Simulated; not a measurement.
## V_O (site 1) (0) in a 80-atom cell of CaAl2SiO6 (C2)

One charge state (0) of a vacancy in CaAl2SiO6 (C2), run in a cell of 80 host atoms with 1 O taken out.

Calculated with an electronic-structure code; plane-wave PAW DFT, PBEsol; relaxation and single points of a defect supercell.

### 1. Set-up

The cell holds 79 atoms: 8 Ca, 16 Al, 8 Si and 47 O. Cell: a = 10.110 Å, b = 9.623 Å, c = 12.923 Å, α = 50.7°, β = 62.5°, γ = 81.8°. It derives from CaAl2SiO6 (space group C2). Nearest the centre at fractional (0.342, 0.521, 0.574): Al10 at 1.76 Å, Al22 at 1.89 Å, Al20 at 1.98 Å, Ca1 at 2.37 Å, O57 at 2.51 Å, O46 at 2.63 Å, O61 at 2.70 Å, O51 at 2.72 Å.

Screening for the image-charge correction: ε∞ = principal values (3.15, 3.19, 3.29), ε0 = (9.52, 8.94, 9.96), from a response run on this crystal (DFPT, PBEsol) at that run's own cell.

The cell's shortest repeat is 9.6 Å.

### 2. Geometry, PBEsol

Each atom starts 0.05 Å or so off its site in a random direction. Forces are taken at one point at (¼, ¼, ¼).

Contents of q0.relax/input.yaml:

```yaml
crystal:
  lattice:
    - [-1.45684104, 8.62266297, 5.07281174]
    - [8.16835368, 0.0, 5.08653488]
    - [9.62519472, 8.62266297, 0.01372314]
  atoms:
    - { symbol: Ca, position: [0.34408007, 0.65591993, 0.34408007] }
    - { symbol: Ca, position: [0.34408007, 0.65591993, 0.84408007] }
    - { symbol: Ca, position: [0.84408007, 0.15591993, 0.34408007] }
    - { symbol: Ca, position: [0.84408007, 0.15591993, 0.84408007] }
    - { symbol: Ca, position: [0.40596147, 0.09403853, 0.40596147] }
    - { symbol: Ca, position: [0.40596147, 0.09403853, 0.90596147] }
    - { symbol: Ca, position: [0.90596147, 0.59403853, 0.40596147] }
    - { symbol: Ca, position: [0.90596147, 0.59403853, 0.90596147] }
    - { symbol: Al, position: [0.28875168, 0.67362881, 0.11146309] }
    - { symbol: Al, position: [0.28875168, 0.67362881, 0.61146309] }
    - { symbol: Al, position: [0.78875168, 0.17362881, 0.11146309] }
    - { symbol: Al, position: [0.78875168, 0.17362881, 0.61146309] }
    - { symbol: Al, position: [0.11146309, 0.92615642, 0.28875168] }
    - { symbol: Al, position: [0.11146309, 0.92615642, 0.78875168] }
    - { symbol: Al, position: [0.61146309, 0.42615642, 0.28875168] }
    - { symbol: Al, position: [0.61146309, 0.42615642, 0.78875168] }
    - { symbol: Al, position: [0.04438819, 0.95561181, 0.04438819] }
    - { symbol: Al, position: [0.04438819, 0.95561181, 0.54438819] }
    - { symbol: Al, position: [0.54438819, 0.45561181, 0.04438819] }
    - { symbol: Al, position: [0.54438819, 0.45561181, 0.54438819] }
    - { symbol: Al, position: [0.20509845, 0.29490155, 0.20509845] }
    - { symbol: Al, position: [0.20509845, 0.29490155, 0.70509845] }
    - { symbol: Al, position: [0.70509845, 0.79490155, 0.20509845] }
    - { symbol: Al, position: [0.70509845, 0.79490155, 0.70509845] }
    - { symbol: Si, position: [0.45995899, 0.07301229, 0.13629633] }
    - { symbol: Si, position: [0.45995899, 0.07301229, 0.63629633] }
    - { symbol: Si, position: [0.95995899, 0.57301229, 0.13629633] }
    - { symbol: Si, position: [0.95995899, 0.57301229, 0.63629633] }
    - { symbol: Si, position: [0.13629633, 0.33073239, 0.45995899] }
    - { symbol: Si, position: [0.13629633, 0.33073239, 0.95995899] }
    - { symbol: Si, position: [0.63629633, 0.83073239, 0.45995899] }
    - { symbol: Si, position: [0.63629633, 0.83073239, 0.95995899] }
    - { symbol: O, position: [0.34225747, 0.52111072, 0.074225] }
    - { symbol: O, position: [0.34225747, 0.52111072, 0.574225] }
    - { symbol: O, position: [0.84225747, 0.02111072, 0.074225] }
    - { symbol: O, position: [0.84225747, 0.02111072, 0.574225] }
    - { symbol: O, position: [0.21563024, 0.85939904, 0.01263159] }
    - { symbol: O, position: [0.21563024, 0.85939904, 0.51263159] }
    - { symbol: O, position: [0.71563024, 0.35939904, 0.01263159] }
    - { symbol: O, position: [0.71563024, 0.35939904, 0.51263159] }
    - { symbol: O, position: [0.17532532, 0.54854962, 0.30954356] }
    - { symbol: O, position: [0.17532532, 0.54854962, 0.80954356] }
    - { symbol: O, position: [0.67532532, 0.04854962, 0.30954356] }
    - { symbol: O, position: [0.67532532, 0.04854962, 0.80954356] }
    - { symbol: O, position: [0.074225, 0.06240681, 0.34225747] }
    - { symbol: O, position: [0.074225, 0.06240681, 0.84225747] }
    - { symbol: O, position: [0.574225, 0.56240681, 0.34225747] }
    - { symbol: O, position: [0.574225, 0.56240681, 0.84225747] }
    - { symbol: O, position: [0.01263159, 0.91233913, 0.21563024] }
    - { symbol: O, position: [0.01263159, 0.91233913, 0.71563024] }
    - { symbol: O, position: [0.51263159, 0.41233913, 0.21563024] }
    - { symbol: O, position: [0.51263159, 0.41233913, 0.71563024] }
    - { symbol: O, position: [0.30954356, 0.9665815, 0.17532532] }
    - { symbol: O, position: [0.30954356, 0.9665815, 0.67532532] }
    - { symbol: O, position: [0.80954356, 0.4665815, 0.17532532] }
    - { symbol: O, position: [0.80954356, 0.4665815, 0.67532532] }
    - { symbol: O, position: [0.40626962, 0.211244, 0.17608095] }
    - { symbol: O, position: [0.40626962, 0.211244, 0.67608095] }
    - { symbol: O, position: [0.90626962, 0.711244, 0.17608095] }
    - { symbol: O, position: [0.90626962, 0.711244, 0.67608095] }
    - { symbol: O, position: [0.03524197, 0.40859294, 0.23051285] }
    - { symbol: O, position: [0.03524197, 0.40859294, 0.73051285] }
    - { symbol: O, position: [0.53524197, 0.90859294, 0.23051285] }
    - { symbol: O, position: [0.53524197, 0.90859294, 0.73051285] }
    - { symbol: O, position: [0.07278592, 0.69155095, 0.45349775] }
    - { symbol: O, position: [0.07278592, 0.69155095, 0.95349775] }
    - { symbol: O, position: [0.57278592, 0.19155095, 0.45349775] }
    - { symbol: O, position: [0.57278592, 0.19155095, 0.95349775] }
    - { symbol: O, position: [0.17608095, 0.20640544, 0.40626962] }
    - { symbol: O, position: [0.17608095, 0.20640544, 0.90626962] }
    - { symbol: O, position: [0.67608095, 0.70640544, 0.40626962] }
    - { symbol: O, position: [0.67608095, 0.70640544, 0.90626962] }
    - { symbol: O, position: [0.23051285, 0.32565224, 0.03524197] }
    - { symbol: O, position: [0.23051285, 0.32565224, 0.53524197] }
    - { symbol: O, position: [0.73051285, 0.82565224, 0.03524197] }
    - { symbol: O, position: [0.73051285, 0.82565224, 0.53524197] }
    - { symbol: O, position: [0.45349775, 0.78216538, 0.07278592] }
    - { symbol: O, position: [0.45349775, 0.78216538, 0.57278592] }
    - { symbol: O, position: [0.95349775, 0.28216538, 0.07278592] }
    - { symbol: O, position: [0.95349775, 0.28216538, 0.57278592] }
  supercell: [1, 1, 1]
  defects: [{ vacancy: 33 }]
basis:
  ecutwfc: 420
  xc_grid: 2
hamiltonian:
  xc: pbesol
  pseudopotentials: { kind: paw, paw: { folder: soft_1 }, xc_functional: pbe }
kpoints:
  mp_grid: { grid: [1, 1, 1], shift: [0.25, 0.25, 0.25] }
scf:
  occupations: { method: fixed }
  max_iter: 80
output:
  forces: true
  charged_corrections:
    epsilon: [[3.17, 0.0, 0.05], [0.0, 3.19, 0.0], [0.05, 0.0, 3.27]]
    static_epsilon: [9.52, 8.94, 9.96]
relax:
  f_tol: 0.02
  max_steps: 80
  random_displacement: { amplitude: 0.05, seed: 7706 }
checkpoint:
  write: "../q0.relax.run"
  compress: false
  write_wavefunctions: true
  write_every: 100000
```

On the command line:

```console
$ dft run input.yaml --threads 4 --pin off --max-ram 7536MiB --backend cpu --events-out ev --progress --plain --runs-dir out
```

Numbers of over 12 decimals in the logs are rounded to 6 here.

The log of the run:

```text
[... repeated set-up lines and file paths are left out, and long positions are rounded to six places ...]
Engine: dft, aarch64-unknown-linux-gnu
Pseudopotentials: kind: paw
Pseudopotential: Ca, paw, valence charge 10, recommended cutoff 420 eV (normal), soft_1/Ca.paw
Pseudopotential: Al, paw, valence charge 3, recommended cutoff 420 eV (normal), soft_1/Al.paw
Pseudopotential: Si, paw, valence charge 4, recommended cutoff 420 eV (normal), soft_1/Si.paw
Pseudopotential: O, paw, valence charge 6, recommended cutoff 420 eV (normal), soft_1/O.paw
Functional definition: PBEsol
  exchange = pbesol_x
  correlation = pbesol_c
Crystal: 79 atoms, lattice volume = 842.379 Å³
Basis set: ecut = 420 eV, 16435 PW (Γ), exchange–correlation on 144×144×180 points (8 copies of the dense FFT grid, shifted against one another)
Bands: 300, of which v1, the nominal top of the filled ones, is band 221 counted from 1 (220 counted from 0)
Symmetry: 1 space group operations
k-points: 1
Non-local potential: Ca, projectors of the file, l = 0: 3, l = 1: 2, l = 2: 2
Non-local potential: Al, projectors of the file, l = 0: 2, l = 1: 2, l = 2: 1
Non-local potential: Si, projectors of the file, l = 0: 2, l = 1: 2, l = 2: 1
Non-local potential: O, projectors of the file, l = 0: 2, l = 1: 2, l = 2: 1
PAW form: soft (Blöchl's): semilocal exchange-correlation on the pseudo side does not see the compensation charge
PAW frozen core: Ca, regenerated for the run's functional, and the local potential with it (the file was generated under x = pbe(κ = 0.804, μ = 0.219515), c = pbe(β = 0.066725))
PAW frozen core: Al, regenerated for the run's functional, and the local potential with it (the file was generated under x = pbe(κ = 0.804, μ = 0.219515), c = pbe(β = 0.066725))
PAW frozen core: Si, regenerated for the run's functional, and the local potential with it (the file was generated under x = pbe(κ = 0.804, μ = 0.219515), c = pbe(β = 0.066725))
PAW frozen core: O, regenerated for the run's functional, and the local potential with it (the file was generated under x = pbe(κ = 0.804, μ = 0.219515), c = pbe(β = 0.066725))
PAW one-centre angular grid: Ca, 110 points (default); XC on 64 Gauss nodes
PAW one-centre angular grid: Al, 110 points (default); XC on 64 Gauss nodes
PAW one-centre angular grid: Si, 110 points (default); XC on 64 Gauss nodes
PAW one-centre angular grid: O, 110 points (default); XC on 64 Gauss nodes
Initial density: superposition of atomic densities (chi_scale 0.1, normalization cell, long waves kept (reshape's long-wave potential 0.24 eV rms))
Initial wavefunctions: pseudopotential atomic-orbital guess
Functional: x = pbesol(κ = 0.804, μ = 0.123457), c = pbesol(β = 0.046)
SCF iter   1: F=—  HF=-54227.829301 eV  |F-HF|=—  |Δ(HF+E_count)|=         —  Δρ=9.13e-2  dr2=1.06e2  ethr=3.10e-3  ⟨swp⟩=9.0  Hψ=980  notcnv=0  defer=77
preconditioner: auto → Resta (q_TF=auto, 2.450 Å⁻¹)  ε∞=3.4  [insulator: Δε(μ)=1.661 eV  Ē_g=16.976 eV  n_scr=194 (ndim 8)  ℏωp=26.4 eV  f_vac=0.000  ε∞_Penn≈3.4]
SCF iter   2: F=—  HF=-54197.694112 eV  |F-HF|=—  |Δ(HF+E_count)|=    3.01e1  Δρ=4.01e-2  dr2=1.82e1  ethr=3.10e-3  ⟨swp⟩=6.0  Hψ=563  notcnv=0  defer=75
SCF iter   3: F=—  HF=-54192.333648 eV  |F-HF|=—  |Δ(HF+E_count)|=    5.36e0  Δρ=1.43e-2  dr2=1.97e0  ethr=3.10e-3  ⟨swp⟩=4.0  Hψ=556  notcnv=0  defer=77
SCF iter   4: F=—  HF=-54191.968851 eV  |F-HF|=—  |Δ(HF+E_count)|=   3.65e-1  Δρ=5.53e-3  dr2=1.74e-1  ethr=4.46e-4  ⟨swp⟩=4.0  Hψ=471  notcnv=0  defer=77
SCF iter   5: F=—  HF=-54191.965075 eV  |F-HF|=—  |Δ(HF+E_count)|=   3.78e-3  Δρ=1.97e-3  dr2=2.64e-2  ethr=3.94e-5  ⟨swp⟩=4.0  Hψ=386  notcnv=0  defer=77
SCF iter   6: F=—  HF=-54191.964401 eV  |F-HF|=—  |Δ(HF+E_count)|=   6.74e-4  Δρ=6.28e-4  dr2=2.84e-3  ethr=5.98e-6  ⟨swp⟩=3.0  Hψ=388  notcnv=0  defer=77
SCF iter   7: F=—  HF=-54191.965318 eV  |F-HF|=—  |Δ(HF+E_count)|=   9.16e-4  Δρ=1.92e-4  dr2=2.87e-4  ethr=6.42e-7  ⟨swp⟩=2.0  Hψ=445  notcnv=0  defer=77
SCF iter   8: F=—  HF=-54191.965408 eV  |F-HF|=—  |Δ(HF+E_count)|=   9.01e-5  Δρ=8.43e-5  dr2=4.71e-5  ethr=6.50e-8  ⟨swp⟩=2.0  Hψ=381  notcnv=0  defer=77
SCF iter   9: F=-54191.965405 eV  HF=-54191.965407 eV  |F-HF|=2.56e-6  |Δ(HF+E_count)|=   3.88e-7  Δρ=3.21e-5  dr2=6.81e-6  ethr=2.26e-9  ⟨swp⟩=5.0  Hψ=895  notcnv=0
SCF 1 converged in 9 iterations: F = -54191.965405 eV  dr2 = 6.81e-6
  greatest PAW one-centre occupation: 0.995 electrons in one spin orbital (limit 2), on the Ca atom at site 3 (counted from 0), in its partial waves of l = 0
relax step   1: F+E_penalty+E_count = -54191.96540485 eV  Δ(F+E_penalty+E_count) = +0.000e0 eV  max|allowed force component| = 3.055e0 eV/Å  Δτ_max = 0.0000 Å  (9 SCF iters, dr2 threshold 1.00e-5 eV, accepted)
[... the SCF cycles and remarks between the steps are left out from here to the last step ...]
relax step   2: F+E_penalty+E_count = -54193.50441921 eV  Δ(F+E_penalty+E_count) = -1.539e0 eV  max|allowed force component| = 1.790e0 eV/Å  Δτ_max = 0.1777 Å  (6 SCF iters, dr2 threshold 1.00e-4 eV, accepted)
relax step   3: F+E_penalty+E_count = -54194.32489807 eV  Δ(F+E_penalty+E_count) = -8.205e-1 eV  max|allowed force component| = 3.326e-1 eV/Å  Δτ_max = 0.0896 Å  (6 SCF iters, dr2 threshold 1.00e-4 eV, accepted)
relax step   4: F+E_penalty+E_count = -54194.34557202 eV  Δ(F+E_penalty+E_count) = -2.067e-2 eV  max|allowed force component| = 2.969e-1 eV/Å  Δτ_max = 0.0404 Å  (6 SCF iters, dr2 threshold 6.91e-6 eV, accepted)
relax step   5: F+E_penalty+E_count = -54194.37198248 eV  Δ(F+E_penalty+E_count) = -2.641e-2 eV  max|allowed force component| = 5.125e-2 eV/Å  Δτ_max = 0.0217 Å  (5 SCF iters, dr2 threshold 5.51e-6 eV, accepted)
relax step   6: F+E_penalty+E_count = -54194.37312614 eV  Δ(F+E_penalty+E_count) = -1.144e-3 eV  max|allowed force component| = 2.950e-2 eV/Å  Δτ_max = 0.0046 Å  (6 SCF iters, accepted)
SCF iter   1: F=—  HF=-54194.373585 eV  |F-HF|=—  |Δ(HF+E_count)|=         —  Δρ=1.66e-4  dr2=2.28e-4  ethr=8.64e-7  ⟨swp⟩=5.0  Hψ=561  notcnv=0  defer=77
SCF iter   2: F=—  HF=-54194.373521 eV  |F-HF|=—  |Δ(HF+E_count)|=   6.44e-5  Δρ=8.61e-5  dr2=5.82e-5  ethr=5.15e-8  ⟨swp⟩=2.0  Hψ=309  notcnv=0  defer=77
SCF iter   3: F=—  HF=-54194.373558 eV  |F-HF|=—  |Δ(HF+E_count)|=   3.73e-5  Δρ=2.81e-5  dr2=5.22e-6  ethr=1.32e-8  ⟨swp⟩=2.0  Hψ=443  notcnv=0  defer=70
SCF iter   4: F=—  HF=-54194.373557 eV  |F-HF|=—  |Δ(HF+E_count)|=   9.68e-7  Δρ=9.11e-6  dr2=5.36e-7  ethr=1.18e-9  ⟨swp⟩=2.0  Hψ=409  notcnv=0  defer=70
SCF iter   5: F=-54194.373557 eV  HF=-54194.373557 eV  |F-HF|=3.60e-9  |Δ(HF+E_count)|=   4.43e-8  Δρ=2.38e-6  dr2=4.12e-8  ethr=2.26e-11  ⟨swp⟩=4.0  Hψ=888  notcnv=0
SCF 7 converged in 5 iterations: F = -54194.373557 eV  dr2 = 4.12e-8
relax step   7: F+E_penalty+E_count = -54194.37355692 eV  Δ(F+E_penalty+E_count) = -4.308e-4 eV  max|allowed force component| = 1.505e-2 eV/Å  Δτ_max = 0.0028 Å  (5 SCF iters, accepted)
NSCF: frozen V_eff on 1 k-points
the band table was solved once a step of the walk had ended and its energy, with any forces and stress, was formed, with the checks that follow a solve (1452 applications of the Hamiltonian). They found nothing against the state; [...]
SCF converged after 5 iterations
Free energy (F): -54194.373557 eV
Harris-Foulkes:  -54194.373557 eV  (|F-HF|=3.60e-9)
Internal energy: -54194.373557 eV  (E = F + TS)
E sigma→0 (E₀):  -54194.373557 eV
Fermi energy:    8.347037 eV
--- Per-component energies (eV) ---
  E_band       = -1089.109443
  E_kinetic    = 10841.810447
  E_local      = -22256.814229  (includes V_loc(G=0)·N_el)
  E_nonlocal   = 3535.277316
  E_hartree    = 7984.816555
  E_xc         = -5443.124546
  E_vxc        = -6462.125773  (∫ρ·V_xc dr)
  E_paw        = -25444.307210  (= ΣΔE_a)
  E_vpaw       = -2716.923810  (= ΣTr[D̂ρ^β])
  E_aug_tail   = 0.037417  (compensation charges beyond the density's cutoff)
  E_ewald      = -23415.236905
  E_core_change = 3.167598  (= ΣΔE_core)
  E_smearing   = -0.000000  (= −TS)
  E_closure    = -0.000000  (closes the sum)
  Σ components = -54194.373557   (vs F -54194.373557, Δ=0.00e0)
--- Forces (eV/Å), atoms counted from 1 ---
  atom   1  Ca     0.00188805     0.00055240     0.00218601
  atom   2  Ca    -0.00277917     0.00008428     0.00001951
  [... 7 atoms left out ...]
  atom  10  Al     0.00717872    -0.00047265     0.00160433
  [... 9 atoms left out ...]
  atom  20  Al    -0.00181260     0.00311077     0.00397322
  [... 1 atom left out ...]
  atom  22  Al     0.01504578    -0.00311289    -0.00022004
  [... 23 atoms left out ...]
  atom  46  O     -0.00102019    -0.00147133    -0.00711138
  [... 4 atoms left out ...]
  atom  51  O     -0.00235826    -0.00483537    -0.00406490
  [... 5 atoms left out ...]
  atom  57  O     -0.00737519     0.01066607     0.00313705
  [... 3 atoms left out ...]
  atom  61  O     -0.00337900     0.00177628    -0.00766557
  [... 11 atoms left out ...]
  atom  73  O      0.00067505     0.00193225     0.00386543
  [... 3 atoms left out ...]
  atom  77  O     -0.00180266     0.00277875    -0.00931050
  [... 2 atoms left out ...]
  max |Σ_I F_I| component: 5.61e-5 eV/Å
--- Band table (eV) ---
  k-point 0: bands = ["-31.1163", "-31.0725", "-31.0634", "-31.0479", [... 292 left out ...] "16.8134", "16.8528", "16.9449", "16.9982"]
--- Relaxed structure (7 steps of the walk, 7 accepted, 0 SCFs on fresh bases) ---
  F+E_penalty+E_count = -54194.37355692 eV   max|allowed force component| = 1.505e-2 eV/Å
  atoms:
    - { symbol: Ca, position: [0.343040, 0.659180, 0.342526] }
    - { symbol: Ca, position: [0.343453, 0.657678, 0.840029] }
    [... 7 atoms left out ...]
    - { symbol: Al, position: [0.291822, 0.657965, 0.606618] }
    [... 9 atoms left out ...]
    - { symbol: Al, position: [0.553765, 0.453825, 0.542743] }
    [... 1 atom left out ...]
    - { symbol: Al, position: [0.202374, 0.298962, 0.705779] }
    [... 23 atoms left out ...]
    - { symbol: O, position: [0.569792, 0.560707, 0.347920] }
    [... 4 atoms left out ...]
    - { symbol: O, position: [0.511900, 0.413318, 0.714294] }
    [... 5 atoms left out ...]
    - { symbol: O, position: [0.407681, 0.219788, 0.671941] }
    [... 3 atoms left out ...]
    - { symbol: O, position: [0.028597, 0.405669, 0.734934] }
    [... 11 atoms left out ...]
    - { symbol: O, position: [0.232829, 0.333201, 0.533078] }
    [... 3 atoms left out ...]
    - { symbol: O, position: [0.451893, 0.778544, 0.572722] }
    [... 2 atoms left out ...]
```

Elapsed: 2.3 min, on 4 threads of Arm Neoverse N1, shared host; peak memory 1.7 GiB.

Relaxation path:

| step | energy less that of the first step (eV) | largest force component (eV/Å) |
| --- | --- | --- |
| 1 | 0.0000 | 3.0546 |
| 2 | -1.5390 | 1.7901 |
| 3 | -2.3595 | 0.3326 |
| 4 | -2.3802 | 0.2969 |
| 5 | -2.4066 | 0.0512 |
| 6 | -2.4077 | 0.0295 |
| 7 | -2.4082 | 0.0150 |

The atoms that moved most (Å, from the sites as typed, ahead of the random displacement, the mean shift of all atoms taken out):

| atom | dx | dy | dz | length |
| --- | --- | --- | --- | --- |
| Al10 | -0.182 | -0.014 | -0.064 | 0.194 |
| Al20 | -0.047 | 0.068 | 0.039 | 0.092 |
| O73 | 0.034 | 0.003 | 0.050 | 0.061 |
| O57 | 0.025 | -0.022 | 0.051 | 0.061 |
| O61 | 0.025 | -0.018 | -0.048 | 0.057 |
| O46 | 0.044 | 0.012 | -0.031 | 0.055 |
| O39 | -0.033 | 0.037 | 0.024 | 0.055 |
| Ca5 | -0.026 | 0.014 | -0.044 | 0.053 |

The largest force component ends at 0.0150 eV/Å, within the tolerance of 0.02 eV/Å. The energy fell by 2.41 eV, counted from the randomly displaced start.

The atoms nearest to the centre after the run:

| atom | distance (Å) |
| --- | --- |
| Al10 | 1.574 |
| Al22 | 1.871 |
| Al20 | 2.071 |
| Ca1 | 2.383 |
| O57 | 2.455 |
| O46 | 2.571 |
| O73 | 2.666 |
| O51 | 2.698 |
| O61 | 2.757 |

(Part 1 of 3 ends here.)

[Logs are printed without paths, hosts, clocks, repeated set-up lines and the standing remarks that a program may print on its own settings, such as how far it seeks lower states.]

[Hosts, paths, dates, database ids (printed as entryN), source tags and the programs' standing remarks are cut or masked in the printed files.]

[A defect's name tells the site on which it was built; relaxed atoms can leave that site.]

[For some hosts the program warned that the k-mesh of the response run may be too coarse for force constants and the static dielectric constant; such warnings are not shown here.]
